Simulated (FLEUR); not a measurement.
# Collinear magnetic orders of HoAs with FLEUR, part 2 of 3

A self-consistent run ends on one state, which hangs on the start. Several orders of HoAs are started in FLEUR and their energies compared.

FLEUR MaX-R8.1; PBE with U = 6.7 eV, J = 0.7 eV on Ho f; all-electron FLAPW, Dirac cores, scalar-relativistic bands.

So far, largest spin moment in the muffin-tin sphere (μB): step 2 (run 1 (ferro +)) 4.01.

### 3. Run 2 (antiferro q=(0,1/2,1/2) +-)

An opposed order shows whether neighbours prefer unlike signs.

This order needs a doubled cell of 4 atoms. The mesh is halved along the doubled vector, so that both cells sample the same points. The k list default-1 (kpts.xml, not shown) is a Γ-centred 8×4×8 mesh.

File inp.xml:

```
<?xml version="1.0" encoding="UTF-8" standalone="no"?>
<fleurInput fleurInputVersion="0.39">
   <comment>
      HoAs
   </comment>
   <calculationSetup>
      <cutoffs Kmax="3.6" Gmax="10.8" GmaxXC="10.8" numbands="0"/>
      <scfLoop itmax="130" minDistance="0.0001" maxIterBroyd="15" imix="Anderson" alpha="0.05" precondParam="0.0" spinf="2.0" sdNocoIR="T"/>
      <coreElectrons ctail="T" frcor="F" kcrel="0" coretail_lmax="0"/>
      <xcFunctional name="pbe" relativisticCorrections="F"/>
      <magnetism jspins="2"/>
      <soc l_soc="F" theta="0.0" phi="0.0" spav="F"/>
      <expertModes spex="0" secvar="F"/>
      <geometryOptimization l_f="F" forcealpha="1.0" forcemix="BFGS" epsdisp="0.00001" epsforce="0.00001"/>
      <ldaU l_linMix="F" mixParam="0.05" spinf="1.0"/>
   </calculationSetup>
   <cell>
      <bzIntegration valenceElectrons="72.0" mode="hist" fermiSmearingEnergy="0.00183747">
         <kPointListSelection listName="default-1"/>
         <xi:include xmlns:xi="http://www.w3.org/2001/XInclude" href="kpts.xml"> </xi:include>
      </bzIntegration>
      <xi:include xmlns:xi="http://www.w3.org/2001/XInclude" href="sym.xml"> </xi:include>
      <bulkLattice scale="1.0">
         <bravaisMatrix>
            <row-1>    0.0000000000000000     5.4509150064086995     5.4509150064086995</row-1>
            <row-2>   10.9018300128173991     0.0000000000000000    10.9018300128173991</row-2>
            <row-3>   10.9018300128173991     5.4509150064086995     5.4509150064086995</row-3>
         </bravaisMatrix>
      </bulkLattice>
   </cell>
   <atomSpecies>
      <species name="Holmium (H4.001" element="Ho" atomicNumber="67">
         <mtSphere radius="2.66" gridPoints="879" logIncrement="0.015"/>
         <atomicCutoffs lmax="10" lnonsphr="8"/>
         <electronConfig flipSpins="F">
            <coreConfig>(1s1/2) (2s1/2) (2p1/2) (2p3/2) (3s1/2) (3p1/2) (3p3/2) (4s1/2) (3d3/2) (3d5/2) (4p1/2) (4p3/2) (4d3/2) (4d5/2)</coreConfig>
            <valenceConfig>(5s1/2) (5p1/2) (5p3/2) (6s1/2) (4f5/2) (4f7/2)</valenceConfig>
            <stateOccupation state="(4f5/2)" spinUp="3.0" spinDown="1.7142857142857"/>
            <stateOccupation state="(4f7/2)" spinUp="4.0" spinDown="2.2857142857143"/>
         </electronConfig>
         <energyParameters s="6" p="6" d="5" f="4"/>
         <ldaU l="3" U="6.7" J="0.7" l_amf="F"/>
         <lo type="SCLO" l="0" n="5" eDeriv="0"/>
         <lo type="SCLO" l="1" n="5" eDeriv="0"/>
      </species>
      <species name="Holmium (H-4.001" element="Ho" atomicNumber="67">
         <mtSphere radius="2.66" gridPoints="879" logIncrement="0.015"/>
         <atomicCutoffs lmax="10" lnonsphr="8"/>
         <electronConfig flipSpins="F">
            <coreConfig>(1s1/2) (2s1/2) (2p1/2) (2p3/2) (3s1/2) (3p1/2) (3p3/2) (4s1/2) (3d3/2) (3d5/2) (4p1/2) (4p3/2) (4d3/2) (4d5/2)</coreConfig>
            <valenceConfig>(5s1/2) (5p1/2) (5p3/2) (6s1/2) (4f5/2) (4f7/2)</valenceConfig>
            <stateOccupation state="(4f5/2)" spinUp="1.7142857142857" spinDown="3.0"/>
            <stateOccupation state="(4f7/2)" spinUp="2.2857142857143" spinDown="4.0"/>
         </electronConfig>
         <energyParameters s="6" p="6" d="5" f="4"/>
         <ldaU l="3" U="6.7" J="0.7" l_amf="F"/>
         <lo type="SCLO" l="0" n="5" eDeriv="0"/>
         <lo type="SCLO" l="1" n="5" eDeriv="0"/>
      </species>
      <species name="Arsenic (As)" element="As" atomicNumber="33">
         <mtSphere radius="2.66" gridPoints="879" logIncrement="0.014"/>
         <atomicCutoffs lmax="10" lnonsphr="8"/>
         <electronConfig flipSpins="F">
            <coreConfig>(1s1/2) (2s1/2) (2p1/2) (2p3/2) (3s1/2) (3p1/2) (3p3/2)</coreConfig>
            <valenceConfig>(4s1/2) (3d3/2) (3d5/2) (4p1/2) (4p3/2)</valenceConfig>
            <stateOccupation state="(4p1/2)" spinUp="0.500000" spinDown="0.500000"/>
            <stateOccupation state="(4p3/2)" spinUp="1.000000" spinDown="1.000000"/>
         </electronConfig>
         <energyParameters s="4" p="4" d="3" f="4"/>
      </species>
   </atomSpecies>
   <atomGroups>
      <atomGroup species="Holmium (H4.001">
         <relPos label="                   1">1.000/2.000 .0000000000 1.000/2.000</relPos>
         <force calculate="T" relaxXYZ="TTT"/>
      </atomGroup>
      <atomGroup species="Holmium (H-4.001">
         <relPos label="                   2">1.000/2.000 1.000/2.000 1.000/2.000</relPos>
         <force calculate="T" relaxXYZ="TTT"/>
      </atomGroup>
      <atomGroup species="Arsenic (As)">
         <relPos label="                   3">.0000000000 .0000000000 .0000000000</relPos>
         <force calculate="T" relaxXYZ="TTT"/>
      </atomGroup>
      <atomGroup species="Arsenic (As)">
         <relPos label="                   4">.0000000000 1.000/2.000 .0000000000</relPos>
         <force calculate="T" relaxXYZ="TTT"/>
      </atomGroup>
   </atomGroups>
   <output dos="F" band="F" slice="F">
      <bandDOS minEnergy="-.5*Htr" maxEnergy="0.5*Htr" sigma="0.015" storeEVData="T"/>
      <plotting iplot="0" polar="F">
         <plot TwoD="T" vec1="  1.0  0.0  0.0" vec2="  0.0  1.0  0.0" vec3="  0.0  0.0  1.0" zero="  0.0  0.0  0.0" file="plot"/>
      </plotting>
      <moessbauerParams electricFieldGradient="F" isomerShift="F" coreHyperfine="F" valenceHyperfine="F"/>
   </output>
</fleurInput>
```

File crystal.txt:

```
HoAs
&input film=F cartesian=F /
0.00000000000  2.88450000000  2.88450000000
5.76900000000  0.00000000000  5.76900000000
5.76900000000  2.88450000000  2.88450000000
1.8897261246
1.0 1.0 1.0

4
67 0.50000000000  0.00000000000  0.50000000000 : 4.001
67 0.50000000000  0.50000000000  0.50000000000 : -4.001
33 0.00000000000  0.00000000000  0.00000000000
33 0.00000000000  0.50000000000  0.00000000000

&kpt div1=8 div2=4 div3=8 gamma=T /
```

Run with:

```bash
OMP_NUM_THREADS=1 inpgen -f crystal.txt > inpgen.log  # inp.xml is then edited as shown
OMP_NUM_THREADS=1 mpirun -n 4 fleur_MPI > fleur.log
```

Log:

```text
[banner, memory and clock lines left out]
Welcome to FLEUR        (www.flapw.de)
      MaX-Release 8.1          (www.max-centre.eu)

 ========== k-point set info ==========
 Selected k-point list: default-1
 k-point list type: mesh
 0 x 0 x 0
 Number of k points: 80

 ------------Calculation Setup---------------------------
 Number of PE/node        :            4
 Number of OMP-threads    :            1
 k-points in parallel     :            4
 pe's per k-point         :            1
 No of k-point loops      :           20
 Eigenvalue solver        :       lapack
 Number of basis functions:          556
 Approximate size of matrices (H+S) per k-point:         0.005 GB
 Iteration:     1   Distance:      50.13225488 me/bohr^3
 Iteration:     2   Distance:      47.23735128 me/bohr^3
 Iteration:     3   Distance:      38.28448537 me/bohr^3
 Iteration:     4   Distance:     105.05862434 me/bohr^3
 Iteration:     5   Distance:      97.35761468 me/bohr^3
 Iteration:     6   Distance:      90.40918485 me/bohr^3
 Iteration:     7   Distance:       7.42817821 me/bohr^3
 Iteration:     8   Distance:       7.05993648 me/bohr^3
 Iteration:     9   Distance:       3.72088492 me/bohr^3
 Iteration:    10   Distance:       3.48263587 me/bohr^3
 Iteration:    11   Distance:       2.43357619 me/bohr^3
 Iteration:    12   Distance:       1.88110807 me/bohr^3
 Iteration:    13   Distance:       1.32922295 me/bohr^3
 Iteration:    14   Distance:       0.36815453 me/bohr^3
 Iteration:    15   Distance:       0.36212446 me/bohr^3
 Iteration:    16   Distance:       0.34832513 me/bohr^3
 Iteration:    17   Distance:       0.23317809 me/bohr^3
 Iteration:    18   Distance:       0.03192224 me/bohr^3
 Iteration:    19   Distance:       0.04869438 me/bohr^3
 Iteration:    20   Distance:       0.00562590 me/bohr^3
 Iteration:    21   Distance:       0.00219133 me/bohr^3
 Iteration:    22   Distance:       0.00214951 me/bohr^3
 Iteration:    23   Distance:       0.00094748 me/bohr^3
 Iteration:    24   Distance:       0.00051100 me/bohr^3
 Iteration:    25   Distance:       0.00026429 me/bohr^3
 Iteration:    26   Distance:       0.00004244 me/bohr^3

 ********************************************************************
 Run finished successfully
 Stop message:
   all done
 ********************************************************************

--- out.xml (last complete iteration) ---
<iteration numberForCurrentRun="   26" overallNumber="   26">
         [... left out ...]
         <bandgap value="0.2021036941" units="eV"/>
         <sumValenceSingleParticleEnergies value="-29.6085927805" units="Htr"/>
         <FermiEnergy value="0.3005857821" units="Htr"/>
         <valenceDensity>
            <mtCharges spin="1">
               <mtCharge atomType="1" total="11.4294046" s="1.0734070" p="2.9920963" d="0.3819768" f="6.9793759"/>
               <mtCharge atomType="2" total="7.4214141" s="1.0684918" p="2.9799123" d="0.3391869" f="3.0313035"/>
               <mtCharge atomType="3" total="7.2202914" s="0.7947223" p="1.4106149" d="5.0067370" f="0.0057167"/>
               <mtCharge atomType="4" total="7.2092369" s="0.7937483" p="1.3998153" d="5.0071483" f="0.0059108"/>
            </mtCharges>
            <mtCharges spin="2">
               <mtCharge atomType="1" total="7.4214141" s="1.0684918" p="2.9799123" d="0.3391869" f="3.0313035"/>
               <mtCharge atomType="2" total="11.4294046" s="1.0734070" p="2.9920963" d="0.3819768" f="6.9793759"/>
               <mtCharge atomType="3" total="7.2092369" s="0.7937483" p="1.3998153" d="5.0071483" f="0.0059108"/>
               <mtCharge atomType="4" total="7.2202914" s="0.7947223" p="1.4106149" d="5.0067370" f="0.0057167"/>
            </mtCharges>
            <spinDependentCharge spin="1" total="36.0000000" interstitial="2.7196529" mtSpheres="33.2803471"/>
            <spinDependentCharge spin="2" total="36.0000000" interstitial="2.7196529" mtSpheres="33.2803471"/>
            <totalCharge value="72.0000000000"/>
         </valenceDensity>
         [... left out ...]
         <magneticMomentsInMTSpheres units="muBohr">
            <globalMagMoment atomType="1" vec="0.00000   0.00000   4.00799"/>
            <localMagMoment atomType="1" vec="0.00000   0.00000   4.00799"/>
            <globalMagMoment atomType="2" vec="0.00000   0.00000  -4.00799"/>
            <localMagMoment atomType="2" vec="0.00000   0.00000  -4.00799"/>
            <globalMagMoment atomType="3" vec="0.00000   0.00000   0.01105"/>
            <localMagMoment atomType="3" vec="0.00000   0.00000   0.01105"/>
            <globalMagMoment atomType="4" vec="0.00000   0.00000  -0.01105"/>
            <localMagMoment atomType="4" vec="0.00000   0.00000  -0.01105"/>
         </magneticMomentsInMTSpheres>
         [... left out ...]
         <totalEnergy value="   -29779.5454003625" units="Htr">
            <sumOfEigenvalues value="   -18111.5220521666">
               <coreElectrons value="-18081.9134593861"/>
               <valenceElectrons value="-29.6085927805"/>
            </sumOfEigenvalues>
            <densityCoulombPotentialIntegral value="-49598.5070812604"/>
            <densityEffectivePotentialIntegral value="-50527.7719824834"/>
            <chargeDenXCDenIntegral value="-711.5519634278"/>
            <FockExchangeEnergyValence value="0.0000000000"/>
            <FockExchangeEnergyCore value="0.0000000000"/>
         [... left out ...]
            <dftUCorrection value="-2.2513105084"/>
            <tkbTimesEntropy value="0.0000533274"/>
            <freeEnergy value="-29779.5454536899"/>
            <extrapolationTo0K value="-29779.5454270262"/>
         </totalEnergy>
         [... left out ...]
         <ldaUDensityMatrixConvergence>
            <distance spin="1" distance="0.000002"/>
            <distance spin="2" distance="0.000002"/>
         </ldaUDensityMatrixConvergence>
         <densityConvergence units="me/bohr^3">
            <chargeDensity spin="1" distance="0.0000268924"/>
            <chargeDensity spin="2" distance="0.0000268718"/>
            <overallChargeDensity distance="0.0000424356"/>
            <spinDensity distance="0.0000330123"/>
         </densityConvergence>
      </iteration>
```

Elapsed: 3.1 min, on 4 MPI ranks of AMD EPYC 7R43, shared host; peak memory 0.55 GiB.

Spin moment in the muffin-tin sphere by atom:

```tsv
atom	spin moment in the muffin-tin sphere (μB)
Ho1	4.01
Ho2	-4.01
As3	0.01
As4	-0.01
```

This step gave:

```
free energy                                                       : -810342.7136 eV
program's band gap on this mesh (in a metal only a level spacing) : 0.2021 eV
magnetization                                                     : 0 μB
final state                                                       : antiferromagnetic
```

It lies level with the first start, and its largest moment is 4.01 μB against 4.01 μB.

### 4. Order 3, typed as antiferro q=(0,0,1/2) +-

Another pattern of signs weighs the neighbour shells otherwise.

The cell is doubled to 4 atoms to hold this order. The mesh is halved along the doubled vector, so that both cells sample the same points. The k list default-1 (kpts.xml, not shown) is a Γ-centred 8×8×4 mesh.

inp.xml, as its differences from that of step 3:

```diff
@@ -25,4 +25,4 @@
             <row-1>    0.0000000000000000     5.4509150064086995     5.4509150064086995</row-1>
-            <row-2>   10.9018300128173991     0.0000000000000000    10.9018300128173991</row-2>
-            <row-3>   10.9018300128173991     5.4509150064086995     5.4509150064086995</row-3>
+            <row-2>    5.4509150064086995     0.0000000000000000     5.4509150064086995</row-2>
+            <row-3>   10.9018300128173991    10.9018300128173991     0.0000000000000000</row-3>
          </bravaisMatrix>
@@ -73,3 +73,3 @@
       <atomGroup species="Holmium (H4.001">
-         <relPos label="                   1">1.000/2.000 .0000000000 1.000/2.000</relPos>
+         <relPos label="                   1">1.000/2.000 1.000/2.000 .0000000000</relPos>
          <force calculate="T" relaxXYZ="TTT"/>
@@ -81,7 +81,4 @@
       <atomGroup species="Arsenic (As)">
-         <relPos label="                   3">.0000000000 .0000000000 .0000000000</relPos>
-         <force calculate="T" relaxXYZ="TTT"/>
-      </atomGroup>
-      <atomGroup species="Arsenic (As)">
-         <relPos label="                   4">.0000000000 1.000/2.000 .0000000000</relPos>
+         <relPos label="                   3">.0000000000 .0000000000 -1.000/4.000</relPos>
+         <relPos label="                   4">.0000000000 .0000000000 1.000/4.000</relPos>
          <force calculate="T" relaxXYZ="TTT"/>
```

File crystal.txt:

```
HoAs
&input film=F cartesian=F /
0.00000000000  2.88450000000  2.88450000000
2.88450000000  0.00000000000  2.88450000000
5.76900000000  5.76900000000  0.00000000000
1.8897261246
1.0 1.0 1.0

4
67 0.50000000000  0.50000000000  0.25000000000 : 4.001
67 0.50000000000  0.50000000000  0.75000000000 : -4.001
33 0.00000000000  0.00000000000  0.00000000000
33 0.00000000000  0.00000000000  0.50000000000

&kpt div1=8 div2=8 div3=4 gamma=T /
```

Log:

```text
[banner, memory and clock lines left out]
Welcome to FLEUR        (www.flapw.de)
      MaX-Release 8.1          (www.max-centre.eu)

 ========== k-point set info ==========
 Selected k-point list: default-1
 k-point list type: mesh
 0 x 0 x 0
 Number of k points: 80

 [... set-up left out ...]
 Iteration:     1   Distance:      50.13140888 me/bohr^3
 Iteration:     2   Distance:      47.24451073 me/bohr^3
 Iteration:     3   Distance:      38.29155771 me/bohr^3
 Iteration:     4   Distance:     105.02184305 me/bohr^3
 Iteration:     5   Distance:      97.15485239 me/bohr^3
[...]
[... left out ...]
            <freeEnergy value="-29779.5455236612"/>
            <extrapolationTo0K value="-29779.5454967150"/>
         </totalEnergy>
         [... left out ...]
         <ldaUDensityMatrixConvergence>
            <distance spin="1" distance="0.000004"/>
            <distance spin="2" distance="0.000004"/>
         </ldaUDensityMatrixConvergence>
         <densityConvergence units="me/bohr^3">
            <chargeDensity spin="1" distance="0.0000387429"/>
            <chargeDensity spin="2" distance="0.0000557764"/>
            <overallChargeDensity distance="0.0000507133"/>
            <spinDensity distance="0.0000815609"/>
         </densityConvergence>
      </iteration>
```

Run time: 3.2 min. Hardware: 4 MPI ranks; peak memory 0.56 GiB.

Spin moment in the muffin-tin sphere by atom:

```tsv
atom	spin moment in the muffin-tin sphere (μB)
Ho1	4.02
Ho2	-4.02
As3	0.00
As4	0.00
```

Read from the output:

```
free energy                                                       : -810342.7155 eV
program's band gap on this mesh (in a metal only a level spacing) : 0.1987 eV
magnetization                                                     : 0 μB
final state                                                       : antiferromagnetic
```

It lies 1.00 meV a seeded atom under the first start, and its largest moment is 4.02 μB against 4.01 μB.

### 5. Energies of the orders

Free energies are divided by the number of seeded atoms, so that cells of unlike size compare. Wavevectors q in the names are fractions of the primitive cell's reciprocal vectors.

Orders:

```tsv
start	final state	typed order kept	energy over the lowest (meV a seeded atom)	largest sphere moment (μB)	net moment (μB a primitive cell)	mesh matched	CPU time (s)
ferro +	ferromagnetic	yes	1.001	4.009	4.003	yes	94.43
antiferro q=(0,1/2,1/2) +-	antiferromagnetic	yes	0.952	4.008	0	yes	737
antiferro q=(0,0,1/2) +-	antiferromagnetic	yes	0	4.016	0	yes	759
```

[end of part 2 of 3]

[Logs and program files are shortened in this print: banners, set-up blocks, solver, clock and traceback lines can be left out without a mark of their own.]

[Logs are printed without paths, hosts, clocks, repeated set-up lines and the standing remarks that a program may print on its own settings, such as how far it seeks lower states.]

[Hosts, paths, dates, database ids (printed as entryN), source tags and the programs' standing remarks are cut or masked in the printed files.]

[Where a cell is said to come from a database of computed structures, the database is the Materials Project.]
